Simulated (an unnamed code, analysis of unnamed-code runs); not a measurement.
**A defect in a sheet: V_Cl (site 2) in monolayer YCl3**

Question: what does V_Cl (site 2) cost in monolayer YCl3, which spin state does it take, and where do its states lie against the vacuum level? Model: a cell of 32 host atoms with 1 Cl taken out, with vacuum above and below.

Main program and level: unnamed code; plane-wave PAW DFT, PBE; supercells relaxed in a periodic cell with vacuum, the primitive cell and the final single points with the Coulomb interaction cut along the normal.

## Step 1: The starting structure

The cell holds 31 atoms: 8 Y and 23 Cl. Its edges and angles: a = 13.961 Å, b = 13.961 Å, c = 33.000 Å, α = 90.0°, β = 90.0°, γ = 119.9°. It derives from YCl3 (YCl3 monolayer (from C2/m)), repeated 2×2×1. Vacuum lies along c. Nearest the centre at fractional (0.498, 0.686, 0.455): Y26 at 2.66 Å, Y9 at 2.66 Å, Cl13 at 3.47 Å, Cl6 at 3.80 Å, Cl14 at 3.80 Å, Cl24 at 3.81 Å, Cl16 at 3.81 Å, Cl27 at 3.98 Å.

As a file:

```xyz
31
Lattice="13.9606 -0.0167 0.0000 -6.9546 12.1050 0.0000 0.0000 0.0000 33.0000" Properties=species:S:1:pos:R:3
Y     4.7860    0.2249   16.5000
Y    -2.1841    4.2645   16.5000
Cl   -0.0144   -0.0249   17.9990
Cl   -0.0029    4.5161   17.9982
Cl    3.9199    2.2425   17.9982
Cl    2.6163    4.5142   15.0010
Cl   -1.3181    2.2468   15.0018
Cl    2.6048   -0.0267   15.0018
Y     1.3087    6.2774   16.5000
Y    -5.6614   10.3170   16.5000
Cl   -3.4917    6.0276   17.9990
Cl   -3.4802   10.5686   17.9982
Cl    0.4426    8.2950   17.9982
Cl   -0.8610   10.5667   15.0010
Cl   -4.7954    8.2993   15.0018
Cl   -0.8725    6.0258   15.0018
Y    11.7663    0.2165   16.5000
Y     4.7962    4.2561   16.5000
Cl    6.9659   -0.0333   17.9990
Cl    6.9774    4.5077   17.9982
Cl   10.9002    2.2342   17.9982
Cl    9.5966    4.5059   15.0010
Cl    5.6622    2.2385   15.0018
Cl    9.5851   -0.0351   15.0018
Y     8.2890    6.2690   16.5000
Y     1.3189   10.3086   16.5000
Cl    3.4886    6.0193   17.9990
Cl    3.5001   10.5602   17.9982
Cl    7.4229    8.2867   17.9982
Cl    6.1193   10.5584   15.0010
Cl    6.1078    6.0174   15.0018
```

The cell's shortest repeat is 14.0 Å.

## Step 2: The perfect sheet

One layer is cut from the bulk crystal and relaxed, atoms and in-plane cell, with the Coulomb interaction cut along the normal so that the layer doesn't feel its images.

Input file cell/input.yaml:

```yaml
crystal:
  lattice:
    - [6.900181, 0.0, 0.0]
    - [-3.430243, 5.987147, 0.0]
    - [0.0, 0.0, 26.970055]
  atoms:
    - { symbol: "Y", position: [0.705377, 0.037377, 0.5] }
    - { symbol: "Y", position: [0.037377, 0.705377, 0.5] }
    - { symbol: Cl, position: [0.0, 0.0, 0.5550621] }
    - { symbol: Cl, position: [0.3833346, 0.7413346, 0.5535016] }
    - { symbol: Cl, position: [0.7413346, 0.3833346, 0.5535016] }
    - { symbol: Cl, position: [0.742754, 0.742754, 0.4449379] }
    - { symbol: Cl, position: [0.0014194, 0.3594194, 0.4464984] }
    - { symbol: Cl, position: [0.3594194, 0.0014194, 0.4464984] }
  periodic: [true, true, false]
basis:
  ecutwfc: 420
  xc_grid: 2
hamiltonian:
  xc: pbe
  pseudopotentials: { kind: paw, paw: { folder: soft_1 } }
kpoints:
  mp_grid: { grid: [6, 6, 1] }
scf:
  occupations: { method: fermi_dirac, width: 0.02 }
  max_iter: 100
relax:
  f_tol: 0.005
  max_steps: 60
  cell: {}
output:
  forces: true
checkpoint:
  write: "../cell.run"
  compress: false
  write_wavefunctions: false
  write_every: 100000
```

Run with:

```bash
> dft run input.yaml --threads 32 --pin off --max-ram 84787MiB --backend cuda --events-out ev --progress --plain --runs-dir out --max-vram 78GiB
```

Numbers of over 12 decimals in the logs are rounded to 6 here.

Output:

```text
Warning: crystal.periodic: the lattice vector that does not repeat stood 0.000° off the slab's normal, 26.970 Å along it as the deck builds it. The run solves the slab on a vector along the normal, 29 [...]
crystal.periodic: the lattice vector that does not repeat stood 0.000° off the slab's normal, 26.970 Å along it as the deck builds it. The run solves the slab on a vector along the normal, 29.740 Å lo [...]
Engine: dft, aarch64-unknown-linux-gnu
[...]
Pseudopotential: Y, paw, valence charge 11, recommended cutoff 420 eV (normal), soft_1/Y.paw
Pseudopotential: Cl, paw, valence charge 7, recommended cutoff 420 eV (normal), soft_1/Cl.paw
Functional definition: PBE
[...]
Crystal: 8 atoms, lattice volume = 1228.635 Å³
Basis set: ecut = 420 eV, 24027 PW (Γ), exchange–correlation on 96×96×400 points (8 copies of the dense FFT grid, shifted against one another)
[...]
SCF 1 converged in 8 iterations: F = -14192.803965 eV  dr2 = 4.93e-8
[...]
SCF 5 converged in 6 iterations: F = -14192.889258 eV  dr2 = 2.55e-11
[...]
SCF converged after 6 iterations
Free energy (F): -14192.889258 eV
[...]
Fermi energy:    -5.825910 eV
--- Per-component energies (eV) ---
[...]
--- Forces (eV/Å), atoms counted from 1 ---
[...]
--- 2D stress c σ (N/m, compression-positive) ---
[...]
P = ½ c Tr σ = -0.0059 N/m
--- Band table (eV; the first three rows and the last of 13) ---
[...]
--- Relaxed structure (4 steps of the walk, 4 accepted, 1 SCFs on fresh bases) ---
[...]
```

Elapsed: 6.4 s, on 1 × NVIDIA GB200 with 32 threads of Arm Neoverse V2, shared host; peak memory 1.3 GiB; 43 s of CPU time.

The in-plane vectors went from 6.900 and 6.900 Å, as in the bulk, to 6.980 and 6.980 Å; the layer is 3.00 Å thick between its outer atoms.

## Step 3: Does the sheet stay flat and symmetric?

The defect-free supercell is relaxed from atoms displaced by 0.08 Å at random. A buckling or a charge-density wave of the sheet itself would otherwise be counted to the defect.

Input file pristine.relax/input.yaml:

```yaml
crystal:
  lattice:
    - [13.960592122, -0.0166889214, 0.0]
    - [-6.9546208179, 12.1050262369, 0.0]
    - [0.0, 0.0, 15.0]
  atoms:
    - { symbol: "Y", position: [0.3523154807, 0.0190615193, 0.5] }
    - { symbol: "Y", position: [0.0190615193, 0.3523154807, 0.5] }
    - { symbol: Cl, position: [-0.0020602956, -0.0020602956, 0.5999308672] }
    - { symbol: Cl, position: [0.1857684371, 0.373328802, 0.5998797278] }
    - { symbol: Cl, position: [0.373328802, 0.1857684371, 0.5998797278] }
    - { symbol: Cl, position: [0.3734372956, 0.3734372956, 0.4000691328] }
    - { symbol: Cl, position: [-0.001951802, 0.1856085629, 0.4001202722] }
    - { symbol: Cl, position: [0.1856085629, -0.001951802, 0.4001202722] }
    - { symbol: "Y", position: [0.3523154807, 0.5190615193, 0.5] }
    - { symbol: "Y", position: [0.0190615193, 0.8523154807, 0.5] }
    - { symbol: Cl, position: [-0.0020602956, 0.4979397044, 0.5999308672] }
    - { symbol: Cl, position: [0.1857684371, 0.873328802, 0.5998797278] }
    - { symbol: Cl, position: [0.373328802, 0.6857684371, 0.5998797278] }
    - { symbol: Cl, position: [0.3734372956, 0.8734372956, 0.4000691328] }
    - { symbol: Cl, position: [-0.001951802, 0.6856085629, 0.4001202722] }
    - { symbol: Cl, position: [0.1856085629, 0.498048198, 0.4001202722] }
    - { symbol: "Y", position: [0.8523154807, 0.0190615193, 0.5] }
    - { symbol: "Y", position: [0.5190615193, 0.3523154807, 0.5] }
    - { symbol: Cl, position: [0.4979397044, -0.0020602956, 0.5999308672] }
    - { symbol: Cl, position: [0.6857684371, 0.373328802, 0.5998797278] }
    - { symbol: Cl, position: [0.873328802, 0.1857684371, 0.5998797278] }
    - { symbol: Cl, position: [0.8734372956, 0.3734372956, 0.4000691328] }
    - { symbol: Cl, position: [0.498048198, 0.1856085629, 0.4001202722] }
    - { symbol: Cl, position: [0.6856085629, -0.001951802, 0.4001202722] }
    - { symbol: "Y", position: [0.8523154807, 0.5190615193, 0.5] }
    - { symbol: "Y", position: [0.5190615193, 0.8523154807, 0.5] }
    - { symbol: Cl, position: [0.4979397044, 0.4979397044, 0.5999308672] }
    - { symbol: Cl, position: [0.6857684371, 0.873328802, 0.5998797278] }
    - { symbol: Cl, position: [0.873328802, 0.6857684371, 0.5998797278] }
    - { symbol: Cl, position: [0.8734372956, 0.8734372956, 0.4000691328] }
    - { symbol: Cl, position: [0.498048198, 0.6856085629, 0.4001202722] }
    - { symbol: Cl, position: [0.6856085629, 0.498048198, 0.4001202722] }
basis:
  ecutwfc: 420
  xc_grid: 2
hamiltonian:
  xc: pbe
  pseudopotentials: { kind: paw, paw: { folder: soft_1 } }
kpoints:
  mp_grid: { grid: [2, 2, 1] }
scf:
  occupations: { method: fermi_dirac, width: 0.01 }
  max_iter: 100
output:
  forces: true
relax:
  f_tol: 0.015
  max_steps: 100
  random_displacement: { amplitude: 0.08, seed: 187 }
```

Output:

```text
[...]
Crystal: 32 atoms, lattice volume = 2533.159 Å³
Basis set: ecut = 420 eV, 49565 PW (Γ), exchange–correlation on 192×192×216 points (8 copies of the dense FFT grid, shifted against one another)
Bands: 160, of which v1, the nominal top of the filled ones, is band 128 counted from 1 (127 counted from 0)
[...]
k-points: 4
[...]
SCF iter   6: F=-56771.322812 eV  HF=-56771.322816 eV  |F-HF|=3.79e-6  |Δ(HF+E_count)|=   4.87e-5  Δρ=1.60e-5  dr2=9.91e-6  ethr=2.47e-8  ⟨swp⟩=4.0  Hψ=2061  notcnv=0
[...]
SCF iter   1: F=—  HF=-56771.608891 eV  |F-HF|=—  |Δ(HF+E_count)|=         —  Δρ=1.90e-3  dr2=2.02e-1  ethr=1.19e-3  ⟨swp⟩=4.0  Hψ=1241  notcnv=0  defer=98
[...]
SCF 5 converged in 6 iterations: F = -56771.556977 eV  dr2 = 9.57e-9
relax step   5: F+E_penalty+E_count = -56771.55697714 eV  Δ(F+E_penalty+E_count) = -1.101e-3 eV  max|allowed force component| = 2.007e-3 eV/Å  Δτ_max = 0.0215 Å  (6 SCF iters, accepted)
SCF converged after 6 iterations
[...]
--- Forces (eV/Å), atoms counted from 1 ---
[...]
--- Relaxed structure (5 steps of the walk, 5 accepted, 0 SCFs on fresh bases) ---
[...]
```

The job ended after 5 s (1 × NVIDIA GB200 with 32 threads; peak memory 1.4 GiB; 18 s of CPU time).

At a 2×2×1 Γ-centred mesh the symmetric supercell lies within 1 meV an atom of the primitive cell's dense mesh.

It returns to the energy of the symmetric cell, so the symmetric sheet is kept as the host.

## Step 4: Band edges against the vacuum level

With the interaction cut along the normal, the potential far from the sheet is the zero of energy, so band edges and defect states of different cells share one scale, as long as a cell has no dipole along the normal.

Input file host/input.yaml:

```yaml
crystal:
  lattice:
    - [6.980296061, -0.0083444607, 0.0]
    - [-3.477310409, 6.0525131184, 0.0]
    - [0.0, 0.0, 33.0]
  atoms:
    - { symbol: "Y", position: [0.7046309614, 0.0381230386, 0.5] }
    - { symbol: "Y", position: [0.0381230386, 0.7046309614, 0.5] }
    - { symbol: Cl, position: [-0.0041205912, -0.0041205912, 0.5454231214] }
    - { symbol: Cl, position: [0.3715368743, 0.746657604, 0.5453998763] }
    - { symbol: Cl, position: [0.746657604, 0.3715368743, 0.5453998763] }
    - { symbol: Cl, position: [0.7468745912, 0.7468745912, 0.4545768786] }
    - { symbol: Cl, position: [-0.003903604, 0.3712171257, 0.4546001237] }
    - { symbol: Cl, position: [0.3712171257, -0.003903604, 0.4546001237] }
  periodic: [true, true, false]
basis:
  ecutwfc: 420
  xc_grid: 2
hamiltonian:
  xc: pbe
  pseudopotentials: { kind: paw, paw: { folder: soft_1 } }
kpoints:
  mp_grid: { grid: [4, 4, 1] }
  band_path: { path: [VBM, CBM], npoints: 1 }
scf:
  occupations: { method: fixed }
  max_iter: 100
output:
  forces: true
  eigenvalues: true
  write_potential: true
  volumetric_format: npy
```

Output:

```text
[...]
Crystal: 8 atoms, lattice volume = 1393.237 Å³
Basis set: ecut = 420 eV, 27289 PW (Γ), exchange–correlation on 96×96×450 points (8 copies of the dense FFT grid, shifted against one another)
Bands: 40, of which v1, the nominal top of the filled ones, is band 32 counted from 1 (31 counted from 0)
[...]
k-points: 7 of 16
[...]
SCF iter   7: F=—  HF=-14192.889257 eV  |F-HF|=—  |Δ(HF+E_count)|=   1.74e-5  Δρ=5.89e-6  dr2=2.95e-7  ethr=2.56e-8  ⟨swp⟩=2.9  Hψ=526  notcnv=0  defer=42
SCF iter   8: F=-14192.889257 eV  HF=-14192.889257 eV  |F-HF|=1.75e-8  |Δ(HF+E_count)|=   6.55e-8  Δρ=1.34e-6  dr2=1.28e-8  ethr=1.56e-10  ⟨swp⟩=30.4  Hψ=3341  notcnv=0
SCF 1 converged in 8 iterations: F = -14192.889257 eV  dr2 = 1.28e-8
[...]
WARN: The output density's exchange-correlation potential varies sharply where the density is thin. Do not read a vacuum level from v_tot or v_xc, or from such a field of the output density. On a cell [...]
SCF converged after 8 iterations
Free energy (F): -14192.889257 eV
[...]
Fermi energy:    -8.388452 eV
[...]
--- Forces (eV/Å), atoms counted from 1 ---
[...]
--- Band table (eV; the first three rows and the last of 7) ---
[...]
```

It took 3 s on 1 × NVIDIA GB200 with 32 threads; peak memory 1.8 GiB.

No search for the edges ended, so they are those of this mesh alone, and the true gap can be smaller. The valence top lies 8.39 eV and the conduction bottom 3.26 eV below the vacuum level: a gap of 5.13 eV.

[end of part 1 of 2]

[Logs are printed without paths, hosts, clocks, repeated set-up lines and the standing remarks that a program may print on its own settings, such as how far it seeks lower states.]

[Hosts, paths, dates, database ids (printed as entryN), source tags and the programs' standing remarks are cut or masked in the printed files.]

[Maps of the electrostatic potential energy from the unnamed code leave out the sawtooth potential of an applied field or a dipole correction, so their vacuum need not be flat.]
